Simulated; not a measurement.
## Optical spectrum of CsI, level by level

Aim: to see which settings the spectrum of CsI depends on, and what each costs.

Main program and level: unnamed code; DFT, PBE, plane-wave PAW, default files, scalar-relativistic, independent-particle optical response without local fields.

This is a report of a sequence of runs, with most program output left out.

## Step 1: The structure

Symmetry: Pm-3m, No. 221, cubic system. The conventional cell has a = 4.567 Å, b = 4.567 Å, c = 4.567 Å, α = 90.00°, β = 90.00°, γ = 90.00°. Nearest to Cs lie 8 I at 3.95 Å. Nearest to I lie 8 Cs at 3.95 Å. Farther neighbours and most contacts between anions are not listed.

## Step 2: Spectrum

With the density converged, the vertical transitions are summed over the zone.

File input.yaml:

```yaml
crystal:
  lattice:
    - [4.5667, 0.0, 0.0]
    - [0.0, 4.5667, 0.0]
    - [0.0, 0.0, 4.5667]
  atoms:
    - { symbol: Cs, position: [0.0, 0.0, 0.0] }
    - { symbol: I, position: [0.5, 0.5, 0.5] }
kpoints:
  mp_grid: { grid: [5, 5, 5] }
scf:
  occupations: { method: fixed }
hamiltonian:
  xc: pbe
  pseudopotentials: { kind: paw }
output:
  optics:
    e_range: [0, 22]
    de: 0.05
    sigma: 0.1
    nscf_kmesh: { grid: [8, 8, 8] }
    bands: { spectra_wanted_up_to: 22 }
```

Run with:

```bash
> dft run input.yaml --threads 4 --pin off --max-ram 8192MiB --backend cpu --events-out ev --progress --plain --runs-dir out
```

Elapsed: 11 s, on 4 threads of Arm Neoverse V2, shared host; peak memory 0.95 GiB; 42 s of CPU time.

Numbers from this step:

```
electronic dielectric constant ε∞, mean over x, y and z (by symmetry where fewer were run) : 3.726
absorption onset, first axis (α over 10⁴ cm⁻¹, or the direct gap if that lies higher)      : 3.991 eV
main peak of Im epsilon, first axis                                                        : 5.602 eV
least direct gap on the mesh                                                               : 3.975 eV
bands summed                                                                               : 61
spectra valid up to                                                                        : 29.07 eV
program's estimate of the k-sum error in Im epsilon                                        : 0.07 %
electrons in the f-sum                                                                     : 22.11
```

The Im ε, any direction has structure finer than the step of the table below, so its rows give means over 0.5 eV, whole bins alone (the curve runs from 0 to 22 eV). Peaks (eV: height): 5.60: 7.63, 7.40: 6.96, 12.15: 3.16.

Table of Im ε, any direction by photon energy; means over each step:

photon energy (eV), Im ε, any direction and a bar:
```
      3.5       0.00 
      4.0       0.18 #
      4.5       1.14 #####
      5.0       2.55 ############
      5.5       6.40 ##############################
      6.0       6.41 ##############################
      6.5       5.24 #########################
      7.0       4.36 ####################
      7.5       5.75 ###########################
      8.0       2.54 ############
      8.5       1.54 #######
      9.0       1.16 #####
      9.5       1.30 ######
     10.0       1.40 #######
     10.5       1.83 #########
     11.0       1.69 ########
     11.5       1.88 #########
     12.0       2.74 #############
     12.5       2.47 ############
     13.0       2.60 ############
     13.5       2.71 #############
     14.0       2.16 ##########
     14.5       2.48 ############
     15.0       1.99 #########
     15.5       1.54 #######
     16.0       0.74 ###
     16.5       0.68 ###
     17.0       0.95 ####
     17.5       0.99 #####
     18.0       0.73 ###
     18.5       0.40 ##
     19.0       0.36 ##
     19.5       0.34 ##
     20.0       0.38 ##
     20.5       0.28 #
     21.0       0.19 #
     21.5       0.20 #
```

## Step 3: Sum at the mesh points, 8×8×8

How good is the plain sum over mesh points?

Changes to input.yaml since step 2:

```diff
@@ -21,2 +21,3 @@
     nscf_kmesh: { grid: [8, 8, 8] }
+    kdotp_interpolation: "off"
     bands: { spectra_wanted_up_to: 22 }
```

Elapsed: 4.3 s, on 4 threads; peak memory 0.45 GiB; 15 s of CPU time.

The sum runs over mesh points 0.17 Å⁻¹ apart with no interpolation, so peaks are partly noise of the mesh and static values carry its error.

The Im ε has structure finer than the step of the table below, so its rows give means over 1 eV, whole bins alone (the curve runs from 0 to 22 eV). Peaks (eV: height): base run 5.6: 7.63, 7.4: 6.96, 12.2: 3.16; sum at the mesh points, 8×8×8 5.7: 8.70, 6.0: 9.47, 6.5: 6.20, 7.5: 8.79, 12.3: 3.48, 13.3: 3.38, 17.1: 1.57.

The runs together. The Im ε by photon energy; means over each step:

```csv
photon energy (eV),base run,"sum at the mesh points, 8×8×8"
3,0,0
4,0.312,0.342
5,2.99,2.89
6,6.40,6.43
7,5.09,5.17
8,2.92,2.83
9,1.23,1.33
10,1.49,1.48
11,1.76,1.69
12,2.51,2.54
13,2.61,2.65
14,2.31,2.31
15,2.12,2.10
16,0.841,0.765
17,0.932,0.982
18,0.681,0.673
19,0.363,0.359
20,0.352,0.364
21,0.207,0.198
```

ε∞ stays at 3.73 and the least direct gap stays at 3.97 eV, in 38 % of the base run's time.

## Step 4: Norm-conserving files

Norm-conserving potentials need a higher cutoff and treat the core region otherwise than PAW, so they check the potentials.

This step: DFT, PBE, plane waves, norm-conserving files, scalar-relativistic, independent-particle optical response without local fields.

Changes to input.yaml since step 3:

```diff
@@ -14,3 +14,3 @@
   xc: pbe
-  pseudopotentials: { kind: paw }
+  pseudopotentials: { kind: nc }
 output:
@@ -21,3 +21,2 @@
     nscf_kmesh: { grid: [8, 8, 8] }
-    kdotp_interpolation: "off"
     bands: { spectra_wanted_up_to: 22 }
```

The job ended after 19 s (4 threads; peak memory 1.3 GiB; 76 s of CPU time).

Numbers from this step:

```
electronic dielectric constant ε∞, mean over x, y and z (by symmetry where fewer were run) : 3.736
absorption onset, first axis (α over 10⁴ cm⁻¹, or the direct gap if that lies higher)      : 3.987 eV
main peak of Im epsilon, first axis                                                        : 5.603 eV
least direct gap on the mesh                                                               : 3.970 eV
bands summed                                                                               : 57
spectra valid up to                                                                        : 29.43 eV
electrons in the f-sum                                                                     : 17.18
```

The Im ε has structure finer than the step of the table below, so its rows give means over 0.5 eV, whole bins alone (the curve runs from 0 to 22 eV). Peaks (eV: height): base run 5.60: 7.63, 7.40: 6.96, 12.15: 3.16; norm-conserving files 5.60: 7.66, 7.40: 7.06, 12.15: 3.22.

The runs together. The Im ε by photon energy; means over each step:

```csv
photon energy (eV),base run,norm-conserving files
3.5,0,0
4.0,0.179,0.182
4.5,1.14,1.14
5.0,2.55,2.55
5.5,6.40,6.42
6.0,6.41,6.42
6.5,5.24,5.28
7.0,4.36,4.40
7.5,5.75,5.86
8.0,2.54,2.60
8.5,1.54,1.57
9.0,1.16,1.18
9.5,1.30,1.33
10.0,1.40,1.43
10.5,1.83,1.87
11.0,1.69,1.73
11.5,1.88,1.91
12.0,2.74,2.78
12.5,2.47,2.53
13.0,2.60,2.65
13.5,2.71,2.79
14.0,2.16,2.23
14.5,2.48,2.55
15.0,1.99,2.07
15.5,1.54,1.63
16.0,0.743,0.781
16.5,0.675,0.708
17.0,0.951,0.978
17.5,0.991,1.05
18.0,0.733,0.776
18.5,0.398,0.422
19.0,0.364,0.384
19.5,0.336,0.352
20.0,0.378,0.400
20.5,0.275,0.294
21.0,0.193,0.205
21.5,0.197,0.212
```

ε∞ goes from 3.73 to 3.74, the least direct gap stays at 3.97 eV, the onset stays at 3.99 eV and the main peak stays at 5.60 eV, at 1.7 times the base run's time.

## Step 5: All-electron LAPW

The same functional with all electrons and no frozen core.

This step: DFT, PBE, all-electron LAPW, scalar-relativistic, independent-particle optical response without local fields.

Changes to input.yaml since step 4:

```diff
@@ -14,3 +14,3 @@
   xc: pbe
-  pseudopotentials: { kind: nc }
+  pseudopotentials: { kind: all_electron, lapw: {} }
 output:
```

Run time: 9 s. Hardware: 4 threads; peak memory 0.42 GiB.

Read-outs, printed or worked out from the files:

```
electronic dielectric constant ε∞, mean over x, y and z (by symmetry where fewer were run) : 3.733
least direct gap on the mesh                                                               : 3.974 eV
bands summed                                                                               : 82
spectra valid up to                                                                        : 33.30 eV
electrons in the f-sum                                                                     : 33.61
```

The sum runs over mesh points 0.17 Å⁻¹ apart with no interpolation, so peaks are partly noise of the mesh and static values carry its error.

The Im ε has structure finer than the step of the table below, so its rows give means over 0.5 eV, whole bins alone (the curve runs from 0 to 22 eV). Peaks (eV: height): base run 5.60: 7.63, 7.40: 6.96, 12.15: 3.16; all-electron LAPW 5.65: 8.70, 5.95: 9.47, 6.50: 6.20, 7.45: 8.79, 12.30: 3.48, 13.30: 3.38, 17.15: 1.57.

The runs together. Table of Im ε by photon energy; means over each step:

```csv
photon energy (eV),base run,all-electron LAPW
3.5,0,1.0e-4
4.0,0.179,0.152
4.5,1.14,1.11
5.0,2.55,2.73
5.5,6.40,6.20
6.0,6.41,6.26
6.5,5.24,5.55
7.0,4.36,3.99
7.5,5.75,6.12
8.0,2.54,2.43
8.5,1.54,1.42
9.0,1.16,1.34
9.5,1.30,1.26
10.0,1.40,1.33
10.5,1.83,1.90
11.0,1.69,1.65
11.5,1.88,1.89
12.0,2.74,2.64
12.5,2.47,2.59
13.0,2.60,2.60
13.5,2.71,2.67
14.0,2.16,2.23
14.5,2.48,2.45
15.0,1.99,2.00
15.5,1.54,1.68
16.0,0.743,0.564
16.5,0.675,0.657
17.0,0.951,1.17
17.5,0.991,0.833
18.0,0.733,0.745
18.5,0.398,0.419
19.0,0.364,0.348
19.5,0.336,0.327
20.0,0.378,0.415
20.5,0.275,0.237
21.0,0.193,0.183
21.5,0.197,0.224
```

ε∞ stays at 3.73 and the least direct gap stays at 3.97 eV, at about the same cost. This run lacks the estimate for the higher bands; the summed bands alone gave 3.71 in the other. Part of this change is the error of a sum at mesh points without interpolation, not the method.

## Step 6: The ladder

Times are for 4 threads of Arm Neoverse V2, shared host. The series side by side:

```csv
no.,run,"electronic dielectric constant ε∞, mean over x, y and z (by symmetry where fewer were run)",least direct gap on the mesh (eV),time,memory (GiB)
1,spectrum,3.726,3.975,11 s,0.95
2,"sum at the mesh points, 8×8×8 (k not converged)",3.726,3.975,4.3 s,0.45
3,norm-conserving files,3.736,3.970,19 s,1.3
4,all-electron LAPW (k not converged),3.733,3.974,9 s,0.42
```

## Step 7: What came out

| Item | Value |
| --- | --- |
| electronic dielectric constant ε∞, mean over x, y and z (by symmetry where fewer were run) (independent particles) | 3.73 |
| absorption onset, first axis (α over 10⁴ cm⁻¹, or the direct gap if that lies higher) | 3.99 eV |
| main peak of Im epsilon, first axis | 5.60 eV |

What this shows: ε∞ changes by under 1 % in “all-electron LAPW, against the summed bands alone”, “norm-conserving files” and “sum at the mesh points, 8×8×8”. Absorption passes 10⁴ cm⁻¹ from the direct gap on, 3.97 eV, in the ultraviolet, so the visible is passed. Excitons and phonon-assisted transitions are missing, and so are local fields; PBE gaps are as a rule too small, which pulls the onset down and ε∞ up. In the base run ε includes the program's bounded estimate of what the bands above those summed add. Spin-orbit coupling is left out although heavy atoms are present.

[Logs are printed without paths, hosts, clocks, repeated set-up lines and the standing remarks that a program may print on its own settings, such as how far it seeks lower states.]

[Hosts, paths, dates, database ids (printed as entryN), source tags and the programs' standing remarks are cut or masked in the printed files.]
